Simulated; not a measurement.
# Levels of theory for the phonons of CuSiO3 (Pmma), part 3 of 3

Wanted: the same phonon run on CuSiO3 (Pmma) at several levels of theory.

DFT PBEsol, scalar-relativistic, plane waves, PAW; PAW set soft_1 (the session's first sound run).

So far, highest optical mode at the zone centre (no LO-TO term) (cm⁻¹): step 11 (phonons at this level, level PBEsol, PAW; PAW set soft 1) 1025; step 13 (phonons at this level, level PBEsol+U, PAW; PAW set soft 1, U eff Cu: 4.0 eV) 1049.

### Step 14. Relaxation at the next level, level LDA, PAW; PAW set soft 1

LDA is the simplest rung. It overbinds, so a smaller cell is to be expected. The cell is relaxed at this level first, starting from the base cell; the level goes from PBEsol, PAW; PAW set soft_1 to LDA, PAW; PAW set soft_1.

This step: DFT LDA, scalar-relativistic, plane waves, PAW; PAW set soft_1.

Contents of input.yaml:

```yaml
crystal:
  lattice:
    - [0.0, -2.846690939, -4.7768199948]
    - [0.0, -2.846690939, 4.7768199948]
    - [-8.7862916168, -2.846690939, 0.0]
  atoms:
    - { symbol: Si, position: [0.1809112562, 0.0690887438, 0.25] }
    - { symbol: Si, position: [0.6809112562, 0.5690887438, 0.25] }
    - { symbol: Si, position: [0.3189968994, 0.4310031026, 0.75] }
    - { symbol: Si, position: [0.8189968974, 0.9310031006, 0.75] }
    - { symbol: Cu, position: [0.4998377672, 5.85791e-05, 0.5001036537], spin: -0.68 }
    - { symbol: Cu, position: [-0.0001622695, 0.5000585886, 0.5001036809], spin: 0.68 }
    - { symbol: Cu, position: [0.2499414209, 0.7501622328, -0.0001036537], spin: -0.68 }
    - { symbol: Cu, position: [0.7499414114, 0.2501622695, -0.0001036809], spin: 0.68 }
    - { symbol: O, position: [0.1979838144, 0.897278867, 0.4047373649] }
    - { symbol: O, position: [0.6979837682, 0.3972788207, 0.4047373649] }
    - { symbol: O, position: [0.3022930806, 0.6026203584, 0.5950866162] }
    - { symbol: O, position: [0.8022930253, 0.1026203032, 0.5950866162] }
    - { symbol: O, position: [0.352721133, 0.0520161856, 0.0952626351] }
    - { symbol: O, position: [0.8527211793, 0.5520162318, 0.0952626351] }
    - { symbol: O, position: [0.1473796968, 0.4477069747, 0.9049133838] }
    - { symbol: O, position: [0.6473796416, 0.9477069194, 0.9049133838] }
    - { symbol: O, position: [0.1596542725, 0.0903457275, 0.75] }
    - { symbol: O, position: [0.6596542993, 0.5903457007, 0.75] }
    - { symbol: O, position: [0.8402807162, 0.9097192664, 0.2500000174] }
    - { symbol: O, position: [0.3402807336, 0.4097192838, 0.2499999826] }
kpoints:
  mp_grid: { grid: [8, 8, 8] }
hamiltonian:
  xc: lda
  pseudopotentials: { kind: paw, paw: { folder: soft_1 }, xc_functional: pbe }
scf:
  occupations: { method: gaussian, width: 0.02 }
output:
  forces: true
  stress: true
  eigenvalues: true
  populations: true
magnetization:
  spin_polarized: true
relax:
  adjacent_minimum: "off"
  f_tol: 0.001
  max_steps: 60
  cell: { stress_tol: 0.01 }
```

Run with:

```sh
dft run input.yaml --threads 16 --pin off --max-ram 61440MiB --backend cuda --events-out ev --progress --plain --runs-dir out
```

Run time: 59 s. Hardware: 1 × NVIDIA GB200 with 16 threads of Arm Neoverse V2, shared host; peak memory 1.3 GiB; 4.8 min of CPU time.

Relaxation path:

```csv
step,energy less that of the first step (eV),largest force component (eV/Å),pressure (GPa),volume (Å³)
1,0.0000,0.3696,-5.28,238.95
2,-0.2029,0.1253,-1.95,223.87
3,-0.2236,0.0734,0.01,223.02
4,-0.2245,0.0379,0.04,223.02
5,-0.2277,0.0418,0.04,222.62
6,-0.2293,0.0303,0.03,222.25
7,-0.2288,0.0029,-0.03,222.45
8,-0.2292,0.0012,0.01,222.33
9,-0.2291,0.0002,0.00,222.35
10,-0.1890,0.0010,-0.31,222.35
11,-0.1990,0.0042,0.05,220.12
12,-0.1975,0.0009,0.00,220.56
13,-0.1975,0.0004,0.00,220.54
14,-0.1975,0.0002,0.00,220.54
15,-0.1912,0.0002,-0.03,220.54
16,-0.1918,0.0029,0.00,220.37
17,-0.1919,0.0056,0.00,220.35
18,-0.1920,0.0019,0.00,220.34
19,-0.1920,0.0003,0.00,220.33
20,-0.1920,0.0001,0.00,220.34
21,-0.1911,0.0001,0.00,220.34
```

The log counts 3 steps on a newly chosen plane-wave basis, not all of them marked here; energy and pressure can jump at such steps. Relaxation step 17 was tried and not accepted.

Forces are held to the 4 operations that the run works with; a distortion that breaks them can't arise in this run.

| cell as run | before | after | change |
| --- | --- | --- | --- |
| a (Å) | 5.561 | 5.410 | -2.7 % |
| b (Å) | 5.561 | 5.410 | -2.7 % |
| c (Å) | 9.236 | 8.910 | -3.5 % |
| α (°) | 80.92 | 80.46 | -0.6 % |
| β (°) | 80.92 | 80.46 | -0.6 % |
| γ (°) | 118.42 | 116.99 | -1.2 % |
| volume (Å³/atom) | 11.95 | 11.02 | -7.8 % |

The atoms that moved most (Å, as changes of fractional coordinates times the final cell):

```
atom     dx     dy      dz  length
 O19  0.000  0.000   0.124   0.124
 O20  0.000  0.000   0.124   0.124
 O18  0.000  0.000  -0.124   0.124
 O17  0.000  0.000  -0.124   0.124
 Si1  0.000  0.000   0.100   0.100
 Si2  0.000  0.000   0.100   0.100
 Si3  0.000  0.000  -0.100   0.100
 Si4  0.000  0.000  -0.100   0.100
```

This step gave:

| Property | Result |
| --- | --- |
| absolute magnetization | 3.345 μB |
| pressure | -0.001757 GPa |
| gap on the k-mesh | 0.6606 eV |
| volume per atom | 11.02 Å³ |
| gap by spin | 0.6606, 0.6606 eV |
| direct gap on mesh | 0.7465 eV |

The volume is 11.02 Å³/atom, -7.8 % against the base level.

### Step 15. Phonons at this level, level LDA, PAW; PAW set soft 1

Contents of input.yaml:

```yaml
crystal:
  lattice:
    - [0.0, -2.8270348608, -4.6120666284]
    - [0.0, -2.8270348608, 4.6120666284]
    - [-8.4494517739, -2.8270348608, 0.0]
  atoms:
    - { symbol: Si, position: [0.1700233693, 0.0799766307, 0.25] }
    - { symbol: Si, position: [0.6700233693, 0.5799766307, 0.25] }
    - { symbol: Si, position: [0.3298753806, 0.4201243548, 0.75] }
    - { symbol: Si, position: [0.8298756452, 0.9201246194, 0.75] }
    - { symbol: Cu, position: [0.4998165016, 5.95784e-05, 0.50012392], spin: -0.65 }
    - { symbol: Cu, position: [-0.0001859519, 0.5000603366, 0.5001256153], spin: 0.65 }
    - { symbol: Cu, position: [0.2499404216, 0.7501834984, -0.00012392], spin: -0.65 }
    - { symbol: Cu, position: [0.7499396634, 0.2501859519, -0.0001256153], spin: 0.65 }
    - { symbol: O, position: [0.1889413037, 0.9021836574, 0.4088755794] }
    - { symbol: O, position: [0.6889407632, 0.4021831169, 0.4088755794] }
    - { symbol: O, position: [0.3113634281, 0.5977087192, 0.5909277583] }
    - { symbol: O, position: [0.8113635225, 0.0977088136, 0.5909277583] }
    - { symbol: O, position: [0.3478163426, 0.0610586963, 0.0911244206] }
    - { symbol: O, position: [0.8478168831, 0.5610592368, 0.0911244206] }
    - { symbol: O, position: [0.1522911864, 0.4386364775, 0.9090722417] }
    - { symbol: O, position: [0.6522912808, 0.9386365719, 0.9090722417] }
    - { symbol: O, position: [0.1731129187, 0.0768870813, 0.75] }
    - { symbol: O, position: [0.6731129906, 0.5768870094, 0.75] }
    - { symbol: O, position: [0.8268201489, 0.9231791679, 0.2500006833] }
    - { symbol: O, position: [0.3268208321, 0.4231798511, 0.2499993167] }
kpoints:
  mp_grid: { grid: [8, 8, 8] }
hamiltonian:
  xc: lda
  pseudopotentials: { kind: paw, paw: { folder: soft_1 }, xc_functional: pbe }
scf:
  occupations: { method: gaussian, width: 0.02 }
output:
  eigenvalues: true
  populations: true
magnetization:
  spin_polarized: true
phonons:
  method: dfpt
  dielectric: true
  rigid_motions: translations
```

The job ended after 3.7 min (1 × NVIDIA GB200 with 16 threads; peak memory 32 GiB).

The highest optical mode at the zone centre (no LO-TO term) is 1032.1 cm⁻¹, +7.3 cm⁻¹ against the base run, at a volume -7.8 % from the base. Acoustic zeros apart, the lowest mode solved is real, 37.5 cm⁻¹.

### Step 16. The series together

Times are for 1 × NVIDIA GB200 with 16 threads of Arm Neoverse V2, shared host. The runs compared:

```csv
no.,level,highest optical mode at the zone centre (no LO-TO term) (cm⁻¹),volume per atom (Å³),lowest optical zone-centre mode (cm⁻¹),time,memory (GiB)
1,"PBEsol, PAW; PAW set soft_1",1025,11.95,24.7,5.7 min,35
2,"PBEsol+U, PAW; PAW set soft_1",1049,11.81,20.6,5.3 min,40
3,"LDA, PAW; PAW set soft_1",1032,11.02,37.48,3.7 min,32
```

### Step 17. The ladder

All rungs together, with their cost.

Cost is the CPU time of the rung's last relaxation and its phonon run, which differ in method or in what they compute, so the costs are not like for like, without the time of the graphics card. Ladder, by row:

| level | volume (Å³/atom) | gap on mesh (eV) | highest optical mode at Γ (cm⁻¹) | lowest solved mode, acoustic zeros apart (cm⁻¹) | highest frequency (cm⁻¹) | zero-point energy (eV/cell) | mean ε∞ | core-minutes |
| --- | --- | --- | --- | --- | --- | --- | --- | --- |
| PBEsol, PAW; PAW set soft_1 | 11.95 | 0.875 | 1025 | 24.7 | – | – | 4.228 | 57.4 |
| PBEsol+U, PAW; PAW set soft_1 | 11.8 | 1.787 | 1049 | 20.6 | – | – | 3.622 | 56.2 |
| LDA, PAW; PAW set soft_1 | 11.02 | 0.661 | 1032 | 37.5 | – | – | 4.889 | 42.2 |

### Step 18. Outcome

| Property | Result |
| --- | --- |
| highest optical mode at the zone centre (no LO-TO term), PBEsol, PAW; PAW set soft_1 | 1025 cm⁻¹ |
| highest optical mode at the zone centre (no LO-TO term), PBEsol+U, PAW; PAW set soft_1 | 1049 cm⁻¹ |
| highest optical mode at the zone centre (no LO-TO term), LDA, PAW; PAW set soft_1 | 1032 cm⁻¹ |

**Reading.** Across the rungs the highest optical mode at the zone centre (no LO-TO term) spans 1025 cm⁻¹ (PBEsol, PAW; PAW set soft_1) to 1049 cm⁻¹ (PBEsol+U, PAW; PAW set soft_1), a spread of 2.4 % of the base value, while the cell spans 11.02 (LDA, PAW; PAW set soft_1) to 11.95 Å³/atom (PBEsol, PAW; PAW set soft_1). The lowest optical mode at Γ spans 21 cm⁻¹ (PBEsol+U, PAW; PAW set soft_1) to 37 cm⁻¹ (LDA, PAW; PAW set soft_1). The magnetic order is imposed (antiferromagnetic, q = (0.5, 0.5, 0.5), in the reciprocal basis of the primitive cell) and the runs use its cell of 20 atoms, a multiple of the chemical cell, so that Γ here also holds zone-boundary modes of the chemical cell; it can lower the symmetry of the database entry. The magnetic state is the one that the run reached from its starting moments; a lower one was not ruled out. The PAW files were made for PBE and serve the other functionals too. These are harmonic frequencies at zero temperature: anharmonic shifts, linewidths and thermal expansion are left out.

[Logs are printed without paths, hosts, clocks, repeated set-up lines and the standing remarks that a program may print on its own settings, such as how far it seeks lower states.]

[Hosts, paths, dates, database ids (printed as entryN), source tags and the programs' standing remarks are cut or masked in the printed files.]
